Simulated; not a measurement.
# P6_3/mmc (COD entry) Sr2MgAl3, size series (2352 atoms): support functions against a reference

Wanted: errors and times of a linear-scaling basis for P6_3/mmc (COD entry) Sr2MgAl3, size series (2352 atoms). A setting counts as converged where the r.m.s. difference of forces stays under 1 % of the r.m.s. force.

Method: Kohn-Sham DFT, PBE, PAW (set soft_2), localised support functions (high).

Most raw output is cut from this account.

**1. The structure**

The cell holds 2352 atoms: 784 Sr, 392 Mg and 1176 Al. Cell: a = 44.589 Å, b = 44.589 Å, c = 40.560 Å, α = 90.0°, β = 90.0°, γ = 120.0°. It derives from Sr2MgAl3 (P6_3/mmc, COD entry), repeated 7×7×4. P6_3/mmc (COD entry) Sr2MgAl3 (cell 6.37, 6.37, 10.14, 90, 90, 120), 7 x 7 x 4 conventional cells; every coordinate displaced by a Gaussian of 0.08 Å.

What the set-up can't give: Only the Γ point is sampled, in a cell whose shortest periodic width is 39 Å.

**2. Support functions high**

This cell is solved in support functions at the level high, which serves as the reference here; no plane-wave run stands beside it.

The input, input.yaml:

```yaml
crystal:
  lattice:
    - [44.5893, 0.0, 0.0]
    - [-22.29465, 38.61547, 0.0]
    - [0.0, 0.0, 40.56]
  atoms:
    - { symbol: Sr, position: [0.04769, 0.09236, 0.01487] }
    - { symbol: Sr, position: [0.09484, 0.04808, 0.13879] }
    - { symbol: Sr, position: [0.09715, 0.04837, 0.234] }
    - { symbol: Sr, position: [0.05004, 0.09563, 0.10934] }
    - { symbol: Mg, position: [0.99764, 0.99706, 0.99746] }
    - { symbol: Mg, position: [0.99928, 0.00056, 0.12907] }
    - { symbol: Al, position: [0.12082, 0.09356, 0.05979] }
    - { symbol: Al, position: [0.04633, 0.02185, 0.06103] }
    - { symbol: Al, position: [0.11779, 0.0238, 0.06387] }
    - { symbol: Al, position: [0.02277, 0.04656, 0.18331] }
    - { symbol: Al, position: [0.09629, 0.11571, 0.18495] }
    - { symbol: Al, position: [0.02117, 0.12093, 0.19225] }
    - { symbol: Sr, position: [0.04464, 0.09198, 0.26347] }
    - { symbol: Sr, position: [0.0968, 0.04894, 0.38827] }
    - { symbol: Sr, position: [0.09501, 0.04703, 0.4888] }
    - { symbol: Sr, position: [0.0486, 0.09463, 0.35975] }
    - { symbol: Mg, position: [0.00264, 0.00114, 0.25055] }
    - { symbol: Mg, position: [0.0033, 0.99877, 0.37579] }
    - { symbol: Al, position: [0.11941, 0.09316, 0.31329] }
    - { symbol: Al, position: [0.04688, 0.02317, 0.31227] }
    - { symbol: Al, position: [0.1193, 0.02376, 0.31495] }
    - { symbol: Al, position: [0.02271, 0.04836, 0.43526] }
    - { symbol: Al, position: [0.09364, 0.11843, 0.4375] }
    - { symbol: Al, position: [0.02501, 0.11639, 0.43557] }
    - { symbol: Sr, position: [0.0498, 0.09772, 0.51214] }
    - { symbol: Sr, position: [0.09548, 0.04892, 0.63849] }
    - { symbol: Sr, position: [0.0932, 0.0457, 0.7373] }
    - { symbol: Sr, position: [0.04707, 0.09347, 0.60991] }
    - { symbol: Mg, position: [0.99948, 0.99795, 0.49753] }
    - { symbol: Mg, position: [0.00168, 0.00035, 0.62262] }
    - { symbol: Al, position: [0.11607, 0.0933, 0.56288] }
    - { symbol: Al, position: [0.05051, 0.01987, 0.56123] }
    [... 2314 atom lines left out ...]
    - { symbol: Al, position: [0.97643, 0.9531, 0.81413] }
    - { symbol: Al, position: [0.90469, 0.88003, 0.81145] }
    - { symbol: Al, position: [0.97621, 0.8804, 0.81297] }
    - { symbol: Al, position: [0.87894, 0.90555, 0.93888] }
    - { symbol: Al, position: [0.95427, 0.97486, 0.93598] }
    - { symbol: Al, position: [0.87786, 0.97539, 0.93739] }
kpoints:
  mp_grid: { grid: [1, 1, 1] }
hamiltonian:
  xc: pbe
scf:
  occupations: { method: methfessel_paxton, width: 0.15 }
  eigensolver: { kind: { support_functions: { accuracy: high } } }
  max_iter: 150
output:
  forces: true
```

On the command line:

```
$ dft run input.yaml --threads 32 --pin off --max-ram 143360MiB --backend cuda --events-out ev --progress --plain --runs-dir out
```

Elapsed: 1.7 min, on 1 × NVIDIA GB200 with 32 threads of Arm Neoverse V2, shared host; peak memory 14 GiB; 3.1 min of CPU time.

That memory is the host's; the program planned up to 117 GiB on the GPU. Forces of this run were stored rounded, and per-atom blocks of the log weren't kept.

The program notes that the band table was not solved further than the SCF left it, the correction for the support functions is uncertain and it switched symmetry off.

The run gave:

```yaml
free_energy: -4165136.9305 eV
free_energy_per_atom: -1770.8916 eV/atom
scf_cycles: 14
r_m_s_force_component: 0.198 eV/Å
longest_force: 0.9685 eV/Å
fermi_energy: 5.649 eV
levels_partly_filled_by_over_2_per_cent: 209
```

The r.m.s. force component of 0.20 eV/Å sets the scale for the differences below.

**3. Support functions medium**

The support functions are set to the level medium, against high in the reference.

This step: Kohn-Sham DFT, PBE, PAW (set soft_2), localised support functions (medium).

input.yaml, the sections that differ from step 2:

```yaml
scf:
  occupations: { method: methfessel_paxton, width: 0.15 }
  eigensolver: { kind: { support_functions: { accuracy: medium } } }
  max_iter: 150
# crystal, kpoints, hamiltonian, output: as in step 2
```

It took 60 s on 1 × NVIDIA GB200 with 32 threads; peak memory 13 GiB; 2.1 min of CPU time.

That memory is the host's; the program planned up to 70.1 GiB on the GPU.

Forces differ from the reference by 0.26 meV/Å r.m.s., 0.13 % of their size, well within a tolerance of 1 %. It took 0.59 times the reference's time.

**4. Support functions low**

The level low is asked for. Here it resolves to the same grid and radius as in the run with support functions medium, so the basis is not new.

This step: Kohn-Sham DFT, PBE, PAW (set soft_2), localised support functions (low).

input.yaml, the sections that differ from step 3:

```yaml
scf:
  occupations: { method: methfessel_paxton, width: 0.15 }
  eigensolver: { kind: { support_functions: { accuracy: low } } }
  max_iter: 150
# crystal, kpoints, hamiltonian, output: as in step 3
```

Wall time 53 s (1 × NVIDIA GB200 with 32 threads); peak memory 13 GiB; 2 min of CPU time.

That memory is the host's; the program planned up to 70.1 GiB on the GPU.

Forces differ from the reference by 0.27 meV/Å r.m.s., 0.14 % of their size, well within a tolerance of 1 %. It took 0.53 times the reference's time.

**5. Support functions medium, radius 4.48 Å**

The radius confines each support function; a larger one gives more freedom and more work per atom.

This step: Kohn-Sham DFT, PBE, PAW (set soft_2), localised support functions (medium).

input.yaml, the sections that differ from step 4:

```yaml
scf:
  occupations: { method: methfessel_paxton, width: 0.15 }
  eigensolver: { kind: { support_functions: { accuracy: medium, radius: 4.48 } } }
  max_iter: 150
# crystal, kpoints, hamiltonian, output: as in step 4
```

It took 55 s on 1 × NVIDIA GB200 with 32 threads; peak memory 12 GiB.

That memory is the host's; the program planned up to 67.1 GiB on the GPU.

Keys that differ from the reference: support_functions.accuracy = "medium" and support_functions.radius = 4.48.

Forces differ from the reference by 0.35 meV/Å r.m.s., 0.18 % of their size, well within a tolerance of 1 %. It took 0.54 times the reference's time.

**6. Support functions medium, radius 4.85 Å**

input.yaml, the sections that differ from step 5:

```yaml
scf:
  occupations: { method: methfessel_paxton, width: 0.15 }
  eigensolver: { kind: { support_functions: { accuracy: medium, radius: 4.85 } } }
  max_iter: 150
# crystal, kpoints, hamiltonian, output: as in step 5
```

The job ended after 60 s (1 × NVIDIA GB200 with 32 threads; peak memory 13 GiB).

That memory is the host's; the program planned up to 75.7 GiB on the GPU.

Keys that differ from the reference: support_functions.accuracy = "medium" and support_functions.radius = 4.85.

Forces differ from the reference by 0.18 meV/Å r.m.s., 0.091 % of their size, well within a tolerance of 1 %. It took 0.59 times the reference's time.

**7. Support functions medium, radius 5.17 Å**

input.yaml, the sections that differ from step 6:

```yaml
scf:
  occupations: { method: methfessel_paxton, width: 0.15 }
  eigensolver: { kind: { support_functions: { accuracy: medium, radius: 5.17 } } }
  max_iter: 150
# crystal, kpoints, hamiltonian, output: as in step 6
```

Run time: 65 s. Hardware: 1 × NVIDIA GB200 with 32 threads; peak memory 13 GiB.

That memory is the host's; the program planned up to 84.5 GiB on the GPU.

Keys that differ from the reference: support_functions.accuracy = "medium" and support_functions.radius = 5.17.

Forces differ from the reference by 0.15 meV/Å r.m.s., 0.078 % of their size, well within a tolerance of 1 %. It took 0.64 times the reference's time.

**8. Support functions medium, radius 5.54 Å**

input.yaml, the sections that differ from step 7:

```yaml
scf:
  occupations: { method: methfessel_paxton, width: 0.15 }
  eigensolver: { kind: { support_functions: { accuracy: medium, radius: 5.54 } } }
  max_iter: 150
# crystal, kpoints, hamiltonian, output: as in step 7
```

It took 74 s on 1 × NVIDIA GB200 with 32 threads; peak memory 14 GiB.

That memory is the host's; the program planned up to 96.7 GiB on the GPU.

Keys that differ from the reference: support_functions.accuracy = "medium" and support_functions.radius = 5.54.

Forces differ from the reference by 0.15 meV/Å r.m.s., 0.077 % of their size, well within a tolerance of 1 %. It took 0.74 times the reference's time.

**9. Support functions medium, radius 6.23 Å**

input.yaml, the sections that differ from step 8:

```yaml
scf:
  occupations: { method: methfessel_paxton, width: 0.15 }
  eigensolver: { kind: { support_functions: { accuracy: medium, radius: 6.23 } } }
  max_iter: 150
# crystal, kpoints, hamiltonian, output: as in step 8
```

Elapsed: 97 s, on 1 × NVIDIA GB200 with 32 threads; peak memory 15 GiB; 3 min of CPU time.

That memory is the host's; the program planned up to 130 GiB on the GPU.

Keys that differ from the reference: support_functions.accuracy = "medium" and support_functions.radius = 6.23.

Forces differ from the reference by 0.15 meV/Å r.m.s., 0.075 % of their size, well within a tolerance of 1 %. It took 0.96 times the reference's time.

**10. Support functions medium, radius 6.92 Å**

input.yaml, the sections that differ from step 9:

```yaml
scf:
  occupations: { method: methfessel_paxton, width: 0.15 }
  eigensolver: { kind: { support_functions: { accuracy: medium, radius: 6.92 } } }
  max_iter: 150
# crystal, kpoints, hamiltonian, output: as in step 9
```

Elapsed: 2.2 min, on 1 × NVIDIA GB200 with 32 threads; peak memory 17 GiB; 3.9 min of CPU time.

That memory is the host's; the program planned up to 177 GiB on the GPU.

Keys that differ from the reference: support_functions.accuracy = "medium" and support_functions.radius = 6.92.

Forces differ from the reference by 0.15 meV/Å r.m.s., 0.076 % of their size, well within a tolerance of 1 %. It took 1.3 times the reference's time, which goes against the count of work (plane waves, k-points, bands and cycles).

**11. Support functions medium, radius 3.92 Å**

input.yaml, the sections that differ from step 10:

```yaml
scf:
  occupations: { method: methfessel_paxton, width: 0.15 }
  eigensolver: { kind: { support_functions: { accuracy: medium, radius: 3.92 } } }
  max_iter: 150
output:
  forces: true
  eigenvalues: true
# crystal, kpoints, hamiltonian: as in step 10
```

Run time: 2 s. Hardware: 1 × NVIDIA GB200 with 32 threads; peak memory 4.6 GiB.

That memory is the host's; the program planned up to 15.5 GiB on the GPU.

The program refuses radii under 4.39 Å for these atoms at this level.

**12. Cost against change**

Each row is set against the run with support functions high (Kohn-Sham DFT, PBE, PAW (set soft_2), localised support functions (high); r.m.s. force component 0.198 eV/Å). Energies are set beside the reference only for runs with its functional, potentials and electron count. Times are for 1 × NVIDIA GB200 with 32 threads of Arm Neoverse V2, shared host.

```tsv
run	Δ force, r.m.s. (meV/Å)	share of r.m.s. force (%)	Δ energy (meV/atom)	cycles	time	host memory (GiB)	planned on the GPU (GiB)
reference	-	-	-	14	1.7 min	14	117
support functions medium	0.261	0.132	-0.0196	12	60 s	13	70
support functions low	0.273	0.138	-0.0193	10	53 s	13	70
support functions medium, radius 4.48 Å	0.355	0.179	-0.0086	12	55 s	12	67
support functions medium, radius 4.85 Å	0.18	0.0907	-0.0327	12	60 s	13	76
support functions medium, radius 5.17 Å	0.155	0.0782	-0.0402	12	65 s	13	84
support functions medium, radius 5.54 Å	0.152	0.0769	-0.0433	12	74 s	14	97
support functions medium, radius 6.23 Å	0.149	0.0752	-0.0447	12	97 s	15	130
support functions medium, radius 6.92 Å	0.15	0.0757	-0.0449	12	2.2 min	17	177
```

**13. The reference in detail**

The comparisons rest on this run, so its electronic structure is set out here.

Neighbours are counted within 3.56 Å (Al-Al), 4.12 Å (Al-Sr), 3.50 Å (Al-Mg), 4.34 Å (Sr-Sr), 4.17 Å (Sr-Mg), cutoffs set anew for this text.

Length of the force by element and coordination:

```tsv
element	coordination	atoms	mean length of the force (eV/Å)	spread	least	most
Al	all	1176	0.241	0.113	0.0154	0.861
Al	11	2	0.390	0.0872	0.303	0.477
Al	12	1174	0.240	0.113	0.0154	0.861
Mg	all	392	0.325	0.143	0.0256	0.821
Mg	11	1	0.467	0	0.467	0.467
Mg	12	391	0.325	0.143	0.0256	0.821
Sr	all	784	0.395	0.166	0.0213	0.969
Sr	15	1	0.564	0	0.564	0.564
Sr	16	783	0.395	0.166	0.0213	0.969
```

The levels nearest the highest filled one (over half full), pooled over k-points and spins:

```tsv
level less the highest filled one (eV)	occupation
-0.0065	1.10
-0.0042	1.07
-0.0029	1.06
-0.001	1.03
-6.0e-4	1.03
0	1.02
0.0023	0.998
0.0041	0.977
0.0059	0.957
0.0068	0.946
0.0084	0.929
0.0096	0.915
```

**14. Structure statistics**

These statistics describe the geometry on which the runs were made.

Density 2.61 g/cm³, 29.69 Å³ an atom.

Pair distribution functions g(r), in bins of 0.2 Å:

```tsv
r (Å)	total	Al-Al	Al-Sr	Al-Mg	Sr-Sr	Sr-Mg	Mg-Mg
2.80	0.07	0.05	0.00	0.33	0.00	0.00	0.00
3.00	1.46	2.08	0.00	5.65	0.00	0.00	0.00
3.20	2.74	5.85	0.01	7.61	0.00	0.00	0.00
3.40	0.81	1.34	0.84	0.90	0.01	0.40	0.00
3.60	3.21	0.01	7.38	0.00	0.78	5.99	0.00
3.80	3.67	0.00	6.69	0.00	5.11	7.94	0.00
4.00	0.71	0.00	0.66	0.00	3.39	1.00	0.00
4.20	0.02	0.00	0.01	0.00	0.20	0.01	0.00
4.40	0.00	0.00	0.00	0.00	0.00	0.00	0.00
4.60	0.00	0.00	0.00	0.00	0.00	0.00	0.00
4.80	0.01	0.00	0.00	0.00	0.00	0.00	0.25
5.00	0.09	0.02	0.00	0.00	0.00	0.00	3.20
5.20	0.31	0.73	0.00	0.45	0.00	0.00	1.95
5.40	1.65	3.40	0.02	4.73	0.00	0.05	0.13
5.60	1.78	2.02	1.34	3.98	0.00	1.50	0.00
5.80	2.25	0.19	5.17	0.26	0.01	3.86	0.00
6.00	0.84	0.32	1.81	0.00	0.49	0.93	0.11
6.20	1.38	2.97	0.05	0.00	4.92	0.01	2.72
6.40	1.61	3.34	0.00	0.00	5.38	0.06	6.39
6.60	0.39	0.48	0.00	0.00	0.76	1.36	1.24
6.80	0.47	0.51	0.00	0.26	0.00	2.71	0.02
7.00	1.16	2.35	0.19	2.67	0.00	0.55	0.00
7.20	1.40	0.94	1.79	2.49	0.52	0.93	0.00
7.40	1.28	0.03	1.81	0.22	3.37	2.38	0.00
7.60	0.37	0.00	0.19	0.30	1.76	0.56	0.00
7.80	0.26	0.00	0.00	1.45	0.09	0.01	0.26
```

Bonds by pair of elements; cutoffs follow the first minimum of g(r), held within bounds set by covalent radii, and pairs that aren't listed don't count as bonded (cutoffs were set anew for this text, so counts can differ from the run's own analysis):

```tsv
pair A-B	cutoff (Å)	bonds	mean length (Å)	spread (Å)	shortest (Å)	B about A	A about B
Al-Al	3.56	2352	3.19	0.11	2.80	4	4
Al-Sr	4.12	7055	3.7	0.12	3.25	6.00	9.00
Al-Mg	3.5	2351	3.13	0.112	2.74	2.00	6.00
Sr-Sr	4.34	1568	3.87	0.115	3.46	4	4
Sr-Mg	4.17	2352	3.73	0.117	3.33	3	6
```

How many atoms have how many bonded neighbours:

```tsv
element	mean	11	12	15	16
Al	12.0	2	1174	0	0
Mg	12.0	1	391	0	0
Sr	16.0	0	0	1	783
```

For some of the pairs, g(r) has its first main peak near 3.18 Å (Al-Al), 3.68 Å (Al-Sr), 3.12 Å (Al-Mg), 3.87 Å (Sr-Sr), 3.72 Å (Sr-Mg) and 5.07 Å (Mg-Mg). With the cutoffs above, 99 % of Al atoms have 12, 99 % of Mg atoms have 12 and 99 % of Sr atoms have 16 bonded neighbours.

Local excerpt of 17 atoms (numbers count through the whole input) about Sr925, which bears the longest force; x, y, z are measured from there.

```tsv
atom	x	y	z	distance (Å)	bonds	Fx	Fy	Fz (eV/Å)
Sr925	0.00	0.00	0.00	0.00	16	-0.669	0.623	0.321
Al932	1.32	-2.52	1.82	3.37	12	0.276	-0.040	0.305
Al922	-0.22	-1.49	-3.15	3.49	12	0.005	-0.090	-0.038
Sr915	2.93	-1.57	-1.20	3.53	16	0.341	-0.279	-0.353
Al931	2.92	0.24	2.01	3.56	12	0.110	-0.239	-0.194
Al597	-1.78	-2.47	1.85	3.56	12	-0.115	-0.002	0.224
Mg1313	2.89	2.05	-0.58	3.59	12	0.258	0.032	-0.230
Al923	1.36	1.13	-3.14	3.60	12	-0.083	-0.007	0.013
Mg929	-0.13	-3.58	-0.54	3.62	12	-0.091	0.190	-0.424
Al924	-1.83	1.28	-3.05	3.78	12	0.143	-0.208	-0.151
Al981	1.57	3.05	1.87	3.91	12	-0.354	-0.073	0.144
Al595	-3.37	0.27	1.97	3.92	12	0.048	-0.174	-0.016
Sr579	-3.31	-1.78	-1.21	3.95	16	-0.121	0.261	-0.240
Al980	-1.76	3.06	1.79	3.96	12	0.069	-0.082	0.282
Mg977	-3.46	2.03	-0.56	4.05	12	0.194	0.107	-0.087
Sr928	-0.16	0.32	4.04	4.05	16	-0.340	-0.293	-0.810
Sr963	-0.13	3.92	-1.16	4.09	16	-0.127	-0.156	-0.358
```

The column of bonds counts only the pairs Al-Al within 3.56 Å, Al-Sr within 4.12 Å, Al-Mg within 3.50 Å, Sr-Sr within 4.34 Å, Sr-Mg within 4.17 Å; other neighbours, such as metal atoms beside each other in a compound, aren't counted, and periodic images can show an atom twice.

**15. Summary of results**

```
free energy per atom        : -1770.8916 eV/atom
density                     : 2.614 g/cm³
r.m.s. force component      : 0.198 eV/Å
wall time of the 9 DFT runs : 12 min
```

**Reading.** Of the numerical variants, support functions medium, radius 6.23 Å (0.075 %), support functions medium, radius 6.92 Å (0.076 %), support functions medium, radius 5.54 Å (0.077 %), support functions medium, radius 5.17 Å (0.078 %), support functions medium, radius 4.85 Å (0.091 %), support functions medium (0.13 %), support functions low (0.14 %) and support functions medium, radius 4.48 Å (0.18 %) stay within 1 % of the reference. Support functions low takes 53 % of the reference's time and keeps forces within 0.14 %. As the radius goes from 4.48 to 6.92 Å, the force difference goes from 0.35 to 0.15 meV/Å, and the time from 55 s to 2.2 min.

209 levels are partly filled, by over 2 % (at Γ alone), as in a metal. With the cutoffs above, 99 % of Al atoms have 12, 99 % of Mg atoms have 12 and 99 % of Sr atoms have 16 bonded neighbours.

What to keep in mind: The geometry starts from published positions, was displaced at random and isn't relaxed at this level: its force components are 0.20 eV/Å r.m.s. The program marks its correction for the support functions as uncertain.

[Logs are printed without paths, hosts, clocks, repeated set-up lines and the standing remarks that a program may print on its own settings, such as how far it seeks lower states.]

[Hosts, paths, dates, database ids (printed as entryN), source tags and the programs' standing remarks are cut or masked in the printed files.]
